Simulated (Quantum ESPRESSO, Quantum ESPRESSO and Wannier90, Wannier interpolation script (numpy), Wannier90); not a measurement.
## Ag: spin Hall conductivity from Wannier functions

Aim: the intrinsic spin Hall conductivity of Ag and its change with filling.

Calculated with Quantum ESPRESSO and Wannier90; PBE, plane waves, spinors with spin–orbit coupling; Wannier interpolation.

This is a report of a sequence of runs, with most program output left out.

## (1) The structure

Symmetry: Fm-3m, No. 225, cubic system. Conventional cell: a = 4.085 Å, b = 4.085 Å, c = 4.085 Å, α = 90.00°, β = 90.00°, γ = 90.00°. Nearest to Ag lie 12 Ag at 2.89 Å.

The cell is taken from the Crystallography Open Database. 

## (2) Self-consistent run

A spin Hall current needs spin–orbit coupling here, so the states are spinors from the start. The run fixes the density and the energy scale for the windows of the Wannier step.

scf.in reads:

```
&control
  calculation = 'scf', prefix = 'w', outdir = './tmp', pseudo_dir = './pseudo'
/
&system
  ibrav = 0, nat = 1, ntyp = 1
  ecutwfc = 70
  occupations = 'smearing', smearing = 'fd', degauss = 0.003675
  nbnd = 29
  noncolin = .true., lspinorb = .true.
/
&electrons
  conv_thr = 1e-09, mixing_beta = 0.4, mixing_mode = 'plain', electron_maxstep = 100
/
CELL_PARAMETERS angstrom
 0.00000000 2.04275000 2.04275000
 2.04275000 0.00000000 2.04275000
 2.04275000 2.04275000 0.00000000
ATOMIC_SPECIES
 Ag 1.0 Ag.upf
ATOMIC_POSITIONS crystal
 Ag 0.00000000 0.00000000 0.00000000
K_POINTS automatic
 9 9 9 0 0 0
```

Command:

```bash
> OMP_NUM_THREADS=1 mpirun -n 4 pw.x -nk 4 -in scf.in > scf.out
```

It took 11 s on 4 MPI ranks of Intel Xeon Platinum 8488C (Sapphire Rapids), shared host; 41 s of CPU time.

Read from the output:

| Property | Result |
| --- | --- |
| Fermi energy | 17.76 eV |

The run, held to time reversal, converged; its Fermi energy lies at 17.76 eV on this program's zero.

## (3) Reference path

A path that lies mostly off the mesh serves as the test of the interpolation.

bands.in reads:

```
&control
  calculation = 'bands', prefix = 'w', outdir = './tmp', pseudo_dir = './pseudo', verbosity = 'low'
/
&system
  ibrav = 0, nat = 1, ntyp = 1
  ecutwfc = 70
  occupations = 'smearing', smearing = 'fd', degauss = 0.003675
  nbnd = 29
  noncolin = .true., lspinorb = .true.
/
&electrons
  conv_thr = 1e-09, mixing_beta = 0.4, mixing_mode = 'plain', electron_maxstep = 100, diago_full_acc = .true.
/
CELL_PARAMETERS angstrom
 0.00000000 2.04275000 2.04275000
 2.04275000 0.00000000 2.04275000
 2.04275000 2.04275000 0.00000000
ATOMIC_SPECIES
 Ag 1.0 Ag.upf
ATOMIC_POSITIONS crystal
 Ag 0.00000000 0.00000000 0.00000000
K_POINTS crystal_b
6
 0.00000000 0.00000000 0.00000000 10
 0.50000000 0.00000000 0.50000000 10
 0.62500000 0.25000000 0.62500000 10
 0.37500000 0.37500000 0.75000000 10
 0.00000000 0.00000000 0.00000000 10
 0.50000000 0.50000000 0.50000000 10
```

Command:

```bash
> OMP_NUM_THREADS=1 mpirun -n 4 pw.x -nk 4 -in bands.in > bands.out
```

It took 6 s on 4 MPI ranks.

## (4) Non-self-consistent run

This interface needs every point of a uniform mesh, without symmetry, and many empty states for the outer window.

nscf.in reads:

```
&control
  calculation = 'nscf', prefix = 'w', outdir = './tmp', pseudo_dir = './pseudo', verbosity = 'low'
/
&system
  ibrav = 0, nat = 1, ntyp = 1
  ecutwfc = 70
  occupations = 'smearing', smearing = 'fd', degauss = 0.003675
  nbnd = 46
  noncolin = .true., lspinorb = .true.
  nosym = .true., noinv = .true.
/
&electrons
  conv_thr = 1e-09, mixing_beta = 0.4, mixing_mode = 'plain', electron_maxstep = 100, diago_full_acc = .true.
/
CELL_PARAMETERS angstrom
 0.00000000 2.04275000 2.04275000
 2.04275000 0.00000000 2.04275000
 2.04275000 2.04275000 0.00000000
ATOMIC_SPECIES
 Ag 1.0 Ag.upf
ATOMIC_POSITIONS crystal
 Ag 0.00000000 0.00000000 0.00000000
K_POINTS crystal
216
 0.0000000000 0.0000000000 0.0000000000 0.00462963
 0.0000000000 0.0000000000 0.1666666667 0.00462963
 0.0000000000 0.0000000000 0.3333333333 0.00462963
 ... (the rest of the uniform mesh)
```

Command:

```bash
> OMP_NUM_THREADS=1 mpirun -n 4 pw.x -nk 4 -in nscf.in > nscf.out
```

Wall time 39 s (4 MPI ranks); 2.6 min of CPU time.

## (5) The interface to Wannier90

Overlaps between neighbouring points give spreads and the position operator; the spin matrices serve the spin current.

pw2wan.in reads:

```
&inputpp
  outdir = './tmp', prefix = 'w', seedname = 'w'
  write_mmn = .true., write_amn = .true., write_spn = .true., spn_formatted = .true.
/
```

Command:

```bash
> OMP_NUM_THREADS=1 mpirun -n 4 pw2wannier90.x -in pw2wan.in > pw2wannier90.out
```

Elapsed: 16 s, on 4 MPI ranks.

## (6) Wannier90

Wannier90 first disentangles the subspace, then fixes the gauge.

w.win reads:

```
num_wann = 18
num_bands = 38
exclude_bands = 1-8
dis_win_max = 51.84
dis_froz_max = 20.76
dis_num_iter = 200
dis_conv_tol = 1e-7
dis_mix_ratio = 0.8
num_iter = 200
conv_tol = 1e-6
conv_window = 4
num_print_cycles = 50
guiding_centres = true
spinors = true
spn_formatted = true
write_u_matrices = true
begin projections
f=0.000000,0.000000,0.000000:s;p;d
end projections
begin unit_cell_cart
ang
 0.00000000 2.04275000 2.04275000
 2.04275000 0.00000000 2.04275000
 2.04275000 2.04275000 0.00000000
end unit_cell_cart
begin atoms_frac
Ag 0.00000000 0.00000000 0.00000000
end atoms_frac
mp_grid = 6 6 6
begin kpoints
 0.0000000000 0.0000000000 0.0000000000
 0.0000000000 0.0000000000 0.1666666667
 0.0000000000 0.0000000000 0.3333333333
 ... (the rest of the uniform mesh)
end kpoints
```

Command:

```bash
> OMP_NUM_THREADS=1 mpirun -n 4 wannier90.x w > wannier90.out
```

This step gave:

```yaml
gauge_invariant_spread: 13.83 Å²
diagonal_spread: 1.85e-4 Å²
off_diagonal_spread: 8.717 Å²
total_spread: 22.55 Å²
```

## (7) Check of the interpolation

Before any sum the model is held against the path.

w.win reads:

```
(the same file with)
geninterp = true
```

Command:

```bash
> OMP_NUM_THREADS=1 postw90.x w > geninterp.out
```

Wannier model against the run's bands. The electronic bands at the labelled points (eV, zero at the Fermi level; # counts the bands kept):

```csv
point,#5,#6,#7,#8,#9,#10,#11,#12
Γ,-5.27,-5.27,-4.88,-4.88,-3.99,-3.99,-3.99,-3.99
halfway,-4.49,-4.49,-4.14,-4.14,-3.98,-3.98,-3.62,-3.62
X,-3.35,-3.35,-3.17,-3.17,-2.84,-2.84,1.27,1.27
halfway,-3.60,-3.60,-3.44,-3.44,-3.02,-3.02,2.13,2.13
U,-4.39,-4.39,-3.83,-3.83,-3.28,-3.28,4.19,4.19
halfway,-5.19,-5.19,-4.05,-4.05,-3.20,-3.20,4.53,4.53
K,-4.39,-4.39,-3.83,-3.83,-3.28,-3.28,4.19,4.19
halfway,-5.00,-5.00,-4.45,-4.45,-4.31,-4.31,-2.75,-2.75
Γ,-5.27,-5.27,-4.88,-4.88,-3.99,-3.99,-3.99,-3.99
halfway,-4.94,-4.94,-4.68,-4.68,-3.99,-3.99,-3.77,-3.77
L,-4.93,-4.93,-3.35,-3.35,-3.13,-3.13,-0.73,-0.73
```

The same for DFT:

```csv
point,#5,#6,#7,#8,#9,#10,#11,#12
Γ,-5.27,-5.27,-4.88,-4.88,-3.99,-3.99,-3.99,-3.99
X,-3.35,-3.35,-3.17,-3.17,-2.84,-2.84,1.27,1.27
U,-4.39,-4.39,-3.83,-3.83,-3.28,-3.28,3.97,3.97
K,-4.39,-4.39,-3.83,-3.83,-3.28,-3.28,3.97,3.97
Γ,-5.27,-5.27,-4.88,-4.88,-3.99,-3.99,-3.99,-3.99
L,-4.93,-4.93,-3.35,-3.35,-3.13,-3.13,-0.73,-0.73
```

Numbers from this step:

| Item | Value |
| --- | --- |
| miss along the path near the Fermi energy, r.m.s. | 0.0453 eV |
| miss along the path near the Fermi energy, largest | 0.0938 eV |

## (8) Sums over the zone

The spin Berry curvature peaks sharply where spin–orbit coupling splits states near the Fermi energy, so the sum is repeated on finer meshes, and a temperature smooths the occupation step.

A script takes Wannier90's subspace and gauge as they are, with no iterations of its own, and reads the exact spin matrices. Pairs of states closer than 0.02 eV are damped in the spin and orbital sums (the key broadening serves the optics alone). Meshes are rounded to multiples of the Wannier mesh, and the results are averaged over the point group, which imposes its zeros and equalities. 

berry.in reads:

```
seed = w
model = wannier90
reduce_mesh = true
fermi_energy = 17.75808
temperature = 300
threads = 4
electrons = 11
meshes = 42 42 42  90 90 90  132 132 132
outer_window = 9.47 51.84
frozen_window = 9.47 20.76
broadening = 0.05
```

Command:

```bash
> python berry.py berry.in
```

Elapsed: 29 s, on 4 threads; peak memory 0.25 GiB; 1.8 min of CPU time.

The model's Fermi energy had to move by over 0.25 eV to hold the electrons, so its sums are not taken as properties.

Numbers from this step:

| Quantity | Value |
| --- | --- |
| least singular value of the projections | 0.2256 |
| miss along the path near the Fermi energy, r.m.s. | 0.0453 eV |
| miss along the path near the Fermi energy, largest | 0.0938 eV |

## (9) Spin Hall conductivity by postw90

postw90 gives one component by its own formula, as a check of size and sign.

w.win reads:

```
(the same file with)
berry = true
berry_task = shc
shc_method = qiao
berry_kmesh = 30 30 30
shc_alpha = 1
shc_beta = 2
shc_gamma = 3
kubo_adpt_smr = false
kubo_smr_fixed_en_width = 0.02
fermi_energy_min = 16.7581
fermi_energy_max = 18.7581
fermi_energy_step = 0.1
```

Command:

```bash
> OMP_NUM_THREADS=1 mpirun -n 4 postw90.x w > shc.out
```

T = 0 K, mesh [30, 30, 30]. Table of spin Hall conductivity, z:xy by shift of the Fermi energy, zero at the Fermi energy typed for the model:

```csv
shift of the Fermi energy (eV),"spin Hall conductivity, z:xy ((hbar/e) S/cm)"
-1.000,63
-0.900,61.1
-0.800,57
-0.700,52.5
-0.600,48.8
-0.500,46.6
-0.400,43.8
-0.300,41.8
-0.200,40
-0.100,36.2
0.000,34.6
0.100,32.2
0.200,30.5
0.300,29.2
0.400,27.5
0.500,25.7
0.600,23.6
0.700,22.4
0.800,21
0.900,19.4
1.000,18.7
```

The scan is centred on the Fermi energy typed for the model. At zero temperature and on this coarse mesh it is a rough check.

## (10) What came out

```json
{
  "Hall conductivities": "none obtained"
}
```

**Reading.** No Hall value is taken from this chain: the model's Fermi energy moved too far, as told above.

[Logs and program files are shortened in this print: banners, set-up blocks, solver, clock and traceback lines can be left out without a mark of their own.]

[Logs are printed without paths, hosts, clocks, repeated set-up lines and the standing remarks that a program may print on its own settings, such as how far it seeks lower states.]

[Hosts, paths, dates, database ids (printed as entryN), source tags and the programs' standing remarks are cut or masked in the printed files.]

[Where a cell is said to come from a database of computed structures, the database is the Materials Project.]

[Lattice constants of own cells that a recipe calls measured were typed without a cited source.]

[This study's Quantum ESPRESSO runs used version 7.5.]
